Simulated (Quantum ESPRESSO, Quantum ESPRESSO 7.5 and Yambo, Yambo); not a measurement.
**TePb (Fm-3m): G0W0 with Yambo, start to end**

How does a plane-wave GW calculation on TePb (Fm-3m) run from the first input to the gap?

Main program and level: Quantum ESPRESSO 7.5 and Yambo 5.3.0; PBE and many-body steps on it, plane waves.

**What was measured.**

- Gap 0.19 eV: direct gap at L; earlier experiment (Expt. column of Table 1); 4 K; bulk crystal (literature value) (quoted in “Electronic band structure of epitaxial PbTe (111) thin films observed by angle-resolved photoemission spectroscopy”, 2017, arxiv:1704.07516).

- Gap 0.32 eV: direct gap at L; earlier experiment (Expt. column of Table 1); 300 K; bulk crystal (literature value) (quoted in “Electronic band structure of epitaxial PbTe (111) thin films observed by angle-resolved photoemission spectroscopy”, 2017, arxiv:1704.07516).

- Gap 0.37 eV: thermally activated gap from Seebeck maximum; Seebeck coefficient maximum; bulk crystal (Bridgman-grown p-type crystal, maximum near 450-500 K) (“Site-Specific Contributions to the Band Inversion in a Topological Crystalline Insulator”, 2015, arxiv:1506.06328).

## 1. The structure

It takes space group Fm-3m (No. 225, cubic). The conventional cell has a = 6.462 Å, b = 6.462 Å, c = 6.462 Å, α = 90.00°, β = 90.00°, γ = 90.00°. Te has 6 Pb at 3.23 Å nearest. Pb has 6 Te at 3.23 Å nearest. Farther neighbours and most contacts between anions are not listed.

The cell and positions come from the Crystallography Open Database and are kept as given unless a step says otherwise. Spin-orbit coupling is left out unless a step names it.

## 2. Ground state

This step: Quantum ESPRESSO 7.5; DFT, PBE, plane waves, norm-conserving pseudopotentials.

The ground-state density comes first.

Contents of pw.in:

```
&control
  calculation = 'scf'
  prefix = 'x'
  outdir = 'o'
  pseudo_dir = 'pseudo'
/
&system
  ibrav = 0
  nat = 2
  ntyp = 2
  ecutwfc = 88.0
  nbnd = 28
  force_symmorphic = .true.
/
&electrons
  conv_thr = 1e-10
  electron_maxstep = 80
  mixing_beta = 0.5
/
ATOMIC_SPECIES
  Te 127.6 Te.upf
  Pb 207.2 Pb.upf
CELL_PARAMETERS angstrom
  -0.0000000000 3.2310000000 3.2310000000
  3.2310000000 0.0000000000 3.2310000000
  3.2310000000 3.2310000000 0.0000000000
ATOMIC_POSITIONS crystal
  Te 0.5000000000 0.5000000000 0.5000000000
  Pb 0.0000000000 0.0000000000 0.0000000000
K_POINTS automatic
  6 6 6 0 0 0
```

The run is started by

```
OMP_NUM_THREADS=1 mpirun -n 4 pw.x -nk 4 -in pw.in > pw.out
```

Output:

```text
Program PWSCF v.7.5 starts

     This program is part of the open-source Quantum ESPRESSO suite
     for quantum simulation of materials; please cite
         "P. Giannozzi et al., J. Phys.:Condens. Matter 21 395502 (2009);
         "P. Giannozzi et al., J. Phys.:Condens. Matter 29 465901 (2017);
         "P. Giannozzi et al., J. Chem. Phys. 152 154105 (2020);
     in publications or presentations arising from this work. More details at
     Message from routine setup:
     using ibrav=0 with symmetry is DISCOURAGED, use correct ibrav instead

     G-vector sticks info

     bravais-lattice index     =            0
     lattice parameter (alat)  =       8.6348  a.u.
     unit-cell volume          =     455.2369 (a.u.)^3
     number of atoms/cell      =            2
     number of atomic types    =            2
     number of electrons       =        46.00
     number of Kohn-Sham states=           28
     kinetic-energy cutoff     =      88.0000  Ry
     charge density cutoff     =     352.0000  Ry
     scf convergence threshold =      1.0E-10
     mixing beta               =       0.5000
     number of iterations used =            8  plain     mixing
     Exchange-correlation= PBE
                           (   1   4   3   4   0   0   0)

     celldm(1)=   8.634771  celldm(2)=   0.000000  celldm(3)=   0.000000
     celldm(4)=   0.000000  celldm(5)=   0.000000  celldm(6)=   0.000000

     crystal axes: (cart. coord. in units of alat)
               a(1) = (  -0.000000   0.707107   0.707107 )
               a(2) = (   0.707107   0.000000   0.707107 )
               a(3) = (   0.707107   0.707107   0.000000 )

     reciprocal axes: (cart. coord. in units 2 pi/alat)
               b(1) = ( -0.707107  0.707107  0.707107 )
               b(2) = (  0.707107 -0.707107  0.707107 )
               b(3) = (  0.707107  0.707107 -0.707107 )
     Pseudo is Norm-conserving + core correction, Zval = 24.0
     Generated using ONCVPSP code by D. R. Hamann
     Using radial grid of 1294 points,  8 beta functions with:
     Pseudo is Norm-conserving + core correction, Zval = 22.0
     Generated using ONCVPSP code by D. R. Hamann
     Using radial grid of 1692 points,  7 beta functions with:
     Te               24.00   127.60000     Te( 1.00)
     Pb               22.00   207.20000     Pb( 1.00)

     48 Sym. Ops., with inversion, found

   Cartesian axes

     site n.     atom                  positions (alat units)
         1        Te     tau(   1) = (   0.7071068   0.7071068   0.7071068  )
         2        Pb     tau(   2) = (   0.0000000   0.0000000   0.0000000  )

     number of k points=    16
                       cart. coord. in units 2pi/alat
        k(    1) = (   0.0000000   0.0000000   0.0000000), wk =   0.0092593
        k(    2) = (   0.1178511   0.1178511  -0.1178511), wk =   0.0740741
        k(    3) = (   0.2357023   0.2357023  -0.2357023), wk =   0.0740741
        k(    4) = (  -0.3535534  -0.3535534   0.3535534), wk =   0.0370370
        k(    5) = (   0.2357023   0.0000000  -0.0000000), wk =   0.0555556
        k(    6) = (   0.3535534   0.1178511  -0.1178511), wk =   0.2222222
        k(    7) = (  -0.2357023  -0.4714045   0.4714045), wk =   0.2222222
        k(    8) = (  -0.1178511  -0.3535534   0.3535534), wk =   0.2222222
        k(    9) = (   0.0000000  -0.2357023   0.2357023), wk =   0.1111111
        k(   10) = (   0.4714045   0.0000000  -0.0000000), wk =   0.0555556
     [... 4 further rows ...]
        k(   15) = (  -0.1178511  -0.3535534   0.5892557), wk =   0.2222222
        k(   16) = (  -0.7071068   0.2357023   0.0000000), wk =   0.1111111

     Dense  grid:    50701 G-vectors     FFT dimensions: (  54,  54,  54)

     Initial potential from superposition of free atoms

     starting charge      45.9976, renormalised to      46.0000
     Starting wfcs are   26 randomized atomic wfcs +    2 random wfcs

     per-process dynamical memory:    45.8 Mb

     Self-consistent Calculation

     iteration #  1     ecut=    88.00 Ry     beta= 0.50

     Threshold (ethr) on eigenvalues was too large:
     Diagonalizing with lowered threshold

     total energy              =    -980.61845948 Ry
     estimated scf accuracy    <       0.03309198 Ry

     iteration #  2     ecut=    88.00 Ry     beta= 0.50

     total energy              =    -980.62593978 Ry
     estimated scf accuracy    <       0.00284469 Ry

     iteration #  3     ecut=    88.00 Ry     beta= 0.50

     total energy              =    -980.62653712 Ry
     estimated scf accuracy    <       0.00039763 Ry

     iteration #  4     ecut=    88.00 Ry     beta= 0.50

     total energy              =    -980.62657493 Ry
     estimated scf accuracy    <       0.00001885 Ry

     iteration #  5     ecut=    88.00 Ry     beta= 0.50

     total energy              =    -980.62657834 Ry
     estimated scf accuracy    <       0.00000096 Ry

     iteration #  6     ecut=    88.00 Ry     beta= 0.50

     total energy              =    -980.62657856 Ry
     estimated scf accuracy    <       0.00000004 Ry

     iteration #  7     ecut=    88.00 Ry     beta= 0.50

     total energy              =    -980.62657857 Ry
     estimated scf accuracy    <       0.00000002 Ry

     iteration #  8     ecut=    88.00 Ry     beta= 0.50

     total energy              =    -980.62657858 Ry
     estimated scf accuracy    <          7.7E-10 Ry

     iteration #  9     ecut=    88.00 Ry     beta= 0.50

     End of self-consistent calculation

          k = 0.0000 0.0000 0.0000 (  6375 PWs)   bands (ev):

  -148.2927-129.0559 -98.3157 -98.3157 -98.3157 -70.7414 -70.7414 -70.7414
   -25.5802 -25.5802 -25.5751 -25.5751 -25.5751  -6.1430  -6.1430  -6.1347
    -6.1347  -6.1347  -1.4352   4.9817   9.2393   9.2393   9.2393  14.6642
    14.6642  14.6642  16.4103  16.4103

          k = 0.1179 0.1179-0.1179 (  6321 PWs)   bands (ev):

  -148.2927-129.0559 -98.3157 -98.3157 -98.3157 -70.7414 -70.7414 -70.7414
   -25.5797 -25.5797 -25.5745 -25.5745 -25.5744  -6.1466  -6.1466  -6.1340
    -6.1308  -6.1308  -1.1991   4.2545   9.3109   9.3109   9.6289  13.4867
    13.7295  13.7295  16.2615  16.9212

          k = 0.2357 0.2357-0.2357 (  6345 PWs)   bands (ev):

  -148.2927-129.0559 -98.3157 -98.3157 -98.3157 -70.7414 -70.7414 -70.7414
   -25.5798 -25.5798 -25.5745 -25.5744 -25.5744  -6.1547  -6.1547  -6.1330
    -6.1220  -6.1220  -0.5547   2.8601   9.5241   9.5241  10.2056  12.0489
    12.4407  12.4407  17.2070  18.2944

          k =-0.3536-0.3536 0.3536 (  6322 PWs)   bands (ev):

     [... further k-points ...]

     highest occupied, lowest unoccupied level (ev):    10.5849   11.3227

!    total energy              =    -980.62657858 Ry
     estimated scf accuracy    <          2.1E-11 Ry

     The total energy is the sum of the following terms:
     one-electron contribution =    -667.06104514 Ry
     hartree contribution      =     318.98060391 Ry
     xc contribution           =    -140.32520479 Ry
     ewald contribution        =    -492.22093255 Ry

     convergence has been achieved in   9 iterations

     XML data file, charge density, pseudopotentials, collected wavefunctions

=------------------------------------------------------------------------------=
   JOB DONE.
=------------------------------------------------------------------------------=
```

The job ended after 18 s (4 MPI ranks of Arm Neoverse V1, shared host; peak memory 0.39 GiB).

This step gave:

```
total energy               : -13342.1043 eV
gap                        : 0.7378 eV
k of the valence top       : 0, 0, -0.5
k of the conduction bottom : 0, 0, -0.5
least direct gap           : 0.7378 eV
```

The gap is direct, at (0.000, 0.000, -0.500).

## 3. Bands along the symmetry lines

The cheap functional maps the bands first; the places of the edges decide which points the dearer methods must see.

Contents of pw.in:

```
&control
  calculation = 'bands'
  prefix = 'x'
  outdir = 'o'
  pseudo_dir = 'pseudo'
/
&system
  ibrav = 0
  nat = 2
  ntyp = 2
  ecutwfc = 88.0
  nbnd = 29
  force_symmorphic = .true.
/
&electrons
  conv_thr = 1e-9
  electron_maxstep = 80
  diago_full_acc = .true.
  diago_thr_init = 5e-6
/
ATOMIC_SPECIES
  Te 127.6 Te.upf
  Pb 207.2 Pb.upf
CELL_PARAMETERS angstrom
  -0.0000000000 3.2310000000 3.2310000000
  3.2310000000 0.0000000000 3.2310000000
  3.2310000000 3.2310000000 0.0000000000
ATOMIC_POSITIONS crystal
  Te 0.5000000000 0.5000000000 0.5000000000
  Pb 0.0000000000 0.0000000000 0.0000000000
K_POINTS crystal
  50
  0.00000000 0.00000000 0.00000000 1
  0.06250000 0.00000000 0.06250000 1
  0.12500000 0.00000000 0.12500000 1
  0.18750000 0.00000000 0.18750000 1
  0.25000000 0.00000000 0.25000000 1
  0.31250000 0.00000000 0.31250000 1
  0.37500000 0.00000000 0.37500000 1
  0.43750000 0.00000000 0.43750000 1
  0.50000000 0.00000000 0.50000000 1
  0.51562500 0.03125000 0.51562500 1
  0.53125000 0.06250000 0.53125000 1
  0.54687500 0.09375000 0.54687500 1
  0.56250000 0.12500000 0.56250000 1
  0.57812500 0.15625000 0.57812500 1
  0.59375000 0.18750000 0.59375000 1
  0.60937500 0.21875000 0.60937500 1
  0.62500000 0.25000000 0.62500000 1
  0.37500000 0.37500000 0.75000000 1
  0.32812500 0.32812500 0.65625000 1
  0.28125000 0.28125000 0.56250000 1
  0.23437500 0.23437500 0.46875000 1
  0.18750000 0.18750000 0.37500000 1
  0.14062500 0.14062500 0.28125000 1
  0.09375000 0.09375000 0.18750000 1
  0.04687500 0.04687500 0.09375000 1
  0.00000000 0.00000000 0.00000000 1
  0.06250000 0.06250000 0.06250000 1
  0.12500000 0.12500000 0.12500000 1
  0.18750000 0.18750000 0.18750000 1
  0.25000000 0.25000000 0.25000000 1
  0.31250000 0.31250000 0.31250000 1
  0.37500000 0.37500000 0.37500000 1
  0.43750000 0.43750000 0.43750000 1
  0.50000000 0.50000000 0.50000000 1
  0.50000000 0.46875000 0.53125000 1
  0.50000000 0.43750000 0.56250000 1
  0.50000000 0.40625000 0.59375000 1
  0.50000000 0.37500000 0.62500000 1
  0.50000000 0.34375000 0.65625000 1
  0.50000000 0.31250000 0.68750000 1
  0.50000000 0.28125000 0.71875000 1
  0.50000000 0.25000000 0.75000000 1
  0.50000000 0.21875000 0.71875000 1
  0.50000000 0.18750000 0.68750000 1
  0.50000000 0.15625000 0.65625000 1
  0.50000000 0.12500000 0.62500000 1
  0.50000000 0.09375000 0.59375000 1
  0.50000000 0.06250000 0.56250000 1
  0.50000000 0.03125000 0.53125000 1
  0.50000000 0.00000000 0.50000000 1
```

Output:

```text
[banner, memory and clock lines left out]
Program PWSCF v.7.5 starts

     Atomic positions and unit cell read from directory:
     o/x.save/

     Message from routine setup:
     using ibrav=0 with symmetry is DISCOURAGED, use correct ibrav instead

     G-vector sticks info

     bravais-lattice index     =            0
     lattice parameter (alat)  =       8.6348  a.u.
     unit-cell volume          =     455.2369 (a.u.)^3
     number of atoms/cell      =            2
     number of atomic types    =            2
     number of electrons       =        46.00
     number of Kohn-Sham states=           29
     kinetic-energy cutoff     =      88.0000  Ry
     charge density cutoff     =     352.0000  Ry
     Exchange-correlation= PBE
                           (   1   4   3   4   0   0   0)

     celldm(1)=   8.634771  celldm(2)=   0.000000  celldm(3)=   0.000000
     celldm(4)=   0.000000  celldm(5)=   0.000000  celldm(6)=   0.000000

     crystal axes: (cart. coord. in units of alat)
               a(1) = (  -0.000000   0.707107   0.707107 )
               a(2) = (   0.707107   0.000000   0.707107 )
               a(3) = (   0.707107   0.707107   0.000000 )

     reciprocal axes: (cart. coord. in units 2 pi/alat)
               b(1) = ( -0.707107  0.707107  0.707107 )
               b(2) = (  0.707107 -0.707107  0.707107 )
               b(3) = (  0.707107  0.707107 -0.707107 )
     Pseudo is Norm-conserving + core correction, Zval = 24.0
     Generated using ONCVPSP code by D. R. Hamann
     Using radial grid of 1294 points,  8 beta functions with:
     Pseudo is Norm-conserving + core correction, Zval = 22.0
     Generated using ONCVPSP code by D. R. Hamann
     Using radial grid of 1692 points,  7 beta functions with:
     Te               24.00   127.60000     Te( 1.00)
     Pb               22.00   207.20000     Pb( 1.00)

     48 Sym. Ops., with inversion, found

   Cartesian axes

     site n.     atom                  positions (alat units)
         1        Te     tau(   1) = (   0.7071068   0.7071068   0.7071068  )
         2        Pb     tau(   2) = (   0.0000000   0.0000000   0.0000000  )

     number of k points=    50
                       cart. coord. in units 2pi/alat
        k(    1) = (   0.0000000   0.0000000   0.0000000), wk =   0.0400000
        k(    2) = (   0.0000000   0.0883883   0.0000000), wk =   0.0400000
        k(    3) = (   0.0000000   0.1767767   0.0000000), wk =   0.0400000
[...]
[... 38 further rows ...]
        k(   49) = (   0.0441942   0.7071068   0.0000000), wk =   0.0400000
        k(   50) = (   0.0000000   0.7071068   0.0000000), wk =   0.0400000

     Dense  grid:    50701 G-vectors     FFT dimensions: (  54,  54,  54)

     The potential is recalculated from file :
     o/x.save/charge-density

     Starting wfcs are   26 randomized atomic wfcs +    3 random wfcs

     Band Structure Calculation

     End of band structure calculation

          k = 0.0000 0.0000 0.0000 (  6375 PWs)   bands (ev):

  -148.2927-129.0558 -98.3157 -98.3157 -98.3157 -70.7414 -70.7414 -70.7414
   -25.5802 -25.5802 -25.5751 -25.5751 -25.5751  -6.1430  -6.1430  -6.1347
    -6.1347  -6.1347  -1.4352   4.9817   9.2393   9.2393   9.2393  14.6642
    14.6642  14.6642  16.4103  16.4103  16.4103

          k = 0.0000 0.0884 0.0000 (  6315 PWs)   bands (ev):

  -148.2927-129.0558 -98.3157 -98.3157 -98.3157 -70.7414 -70.7414 -70.7414
   -25.5797 -25.5797 -25.5746 -25.5745 -25.5745  -6.1446  -6.1426  -6.1350
[...]
14.6610  14.6610  16.1111  16.6310  16.6310

          k = 0.0000 0.1768 0.0000 (  6326 PWs)   bands (ev):

  -148.2927-129.0558 -98.3157 -98.3157 -98.3157 -70.7414 -70.7414 -70.7414
[...]
14.7023  14.7023  15.5851  17.2182  17.2182

          k =-0.0000 0.2652 0.0000 (  6326 PWs)   bands (ev):

[...]
k = 0.0000 0.4419-0.0000 (  6354 PWs)   bands (ev):

[...]
k =-0.0000 0.5303 0.0000 (  6330 PWs)   bands (ev):

[...]
k = 0.0000 0.6187-0.0000 (  6358 PWs)   bands (ev):

[...]
k = 0.4640 0.4640-0.0000 (  6365 PWs)   bands (ev):

[...]
k = 0.3315 0.3315-0.0000 (  6355 PWs)   bands (ev):

[...]
k = 0.3094 0.7071-0.0000 (  6340 PWs)   bands (ev):

[...]
k = 0.2210 0.7071-0.0000 (  6356 PWs)   bands (ev):

[...]
k = 0.1768 0.7071-0.0000 (  6340 PWs)   bands (ev):

[...]
k = 0.0442 0.7071 0.0000 (  6368 PWs)   bands (ev):

  -148.2927-129.0558 -98.3157 -98.3157 -98.3157 -70.7414 -70.7414 -70.7414
[...]
15.8995  16.0775  17.2616  20.9383  21.3203

          k = 0.0000 0.7071 0.0000 (  6346 PWs)   bands (ev):

  -148.2927-129.0558 -98.3157 -98.3157 -98.3157 -70.7414 -70.7414 -70.7414
   -25.5802 -25.5793 -25.5749 -25.5740 -25.5740  -6.2058  -6.1444  -6.1319
    -6.1090  -6.1090   0.2444   3.2908   6.0913   7.7878   7.7878  13.8880
    16.0585  16.0585  17.2894  20.8542  21.6204

     XML data file, pseudopotentials, collected wavefunctions
```

It took 12 s on 4 MPI ranks; peak memory 0.3 GiB.

Numbers from this step:

| Property | Result |
| --- | --- |
| gap | 0.7378 eV |
| k of the valence top | 0.5, 0.5, 0.5 |
| k of the conduction bottom | 0.5, 0.5, 0.5 |
| least direct gap | 0.7378 eV |

The gap is 0.738 eV, as in the run before at this level.

The electronic bands at the labelled points (eV, zero at the top of the highest filled band):

```csv
point,band 20,band 21,band 22,band 23,band 24,band 25,band 26,band 27
Γ,-5.60,-1.35,-1.35,-1.35,4.08,4.08,4.08,5.83
halfway,-6.85,-2.15,-2.15,-1.40,2.60,4.07,4.50,4.50
X,-7.29,-4.49,-2.80,-2.80,3.30,5.47,5.47,6.70
halfway,-7.52,-4.40,-2.67,-2.59,3.61,4.91,5.05,6.49
U,-7.96,-4.11,-2.30,-2.08,3.58,3.79,5.14,5.95
jump to K,-7.96,-4.11,-2.30,-2.08,3.58,3.79,5.14,5.95
halfway,-7.31,-2.46,-0.76,-0.14,1.34,1.64,4.24,6.13
Γ,-5.60,-1.35,-1.35,-1.35,4.08,4.08,4.08,5.83
halfway,-7.02,-1.18,-1.18,-0.65,2.13,2.46,2.46,5.97
L,-8.59,-0.89,-0.89,0.00,0.74,1.28,1.28,8.39
halfway,-8.32,-2.77,-2.56,-0.46,1.34,3.57,4.03,6.85
W,-7.98,-3.78,-3.78,-0.36,1.68,5.23,5.23,6.85
halfway,-7.66,-4.30,-3.13,-1.85,3.67,3.92,5.79,6.29
X,-7.29,-4.49,-2.80,-2.80,3.30,5.47,5.47,6.70
```

The electronic bands as a text plot (rows in eV, shown from -8.0 to 5.8 only):

```
    5.5 |++        ++++    +     +++++++++++               ++++++
    5.0 |  ++   +++    ++++ ++                         +++++   +
    4.4 |  +++++        +     +++                      +    + +
    3.8 |++   ++++     ++++      ++++++++             +      ++
    3.2 | +       +++++                  +++         +         ++
    2.7 |     ++           +       ++      ++       ++      +
    2.1 |  ++               ++   ++         +++     +      +
    1.5 |    +                +++            +++++++ ++++++
    0.9 |                                      ++++++
    0.4 |
   -0.2 |    *                *****          **************
   -0.8 |  **               *********      **  *****       **
   -1.4 |**** **           ***     ************   ***
   -2.0 |    ***         ***     **                 **       **
   -2.5 |       ***********     *                    **        **
   -3.1 |                   ****                       *     ****
   -3.7 |         *        *                            *****
   -4.3 |          ********                                 *****
   -4.8 |
   -5.4 |*                            **
   -6.0 | ***                      ***  ***
   -6.6 |    *                   **        *
   -7.1 |     *********         *           *                  **
   -7.7 |              ****   **             **           *****
         Γ           X  U|K            Γ         L        W     X
```

(Part 1 of 3 ends here.)

[Paths, hosts, dates, memory and timing lines, banners, echoed tables and standing remarks are left out of the program output.]

[Logs are printed without paths, hosts, clocks, repeated set-up lines and the standing remarks that a program may print on its own settings, such as how far it seeks lower states.]

[Runs of the session that timed out or met a known fault of the program may be left out.]

[Hosts, paths, dates, database ids (printed as entryN), source tags and the programs' standing remarks are cut or masked in the printed files.]
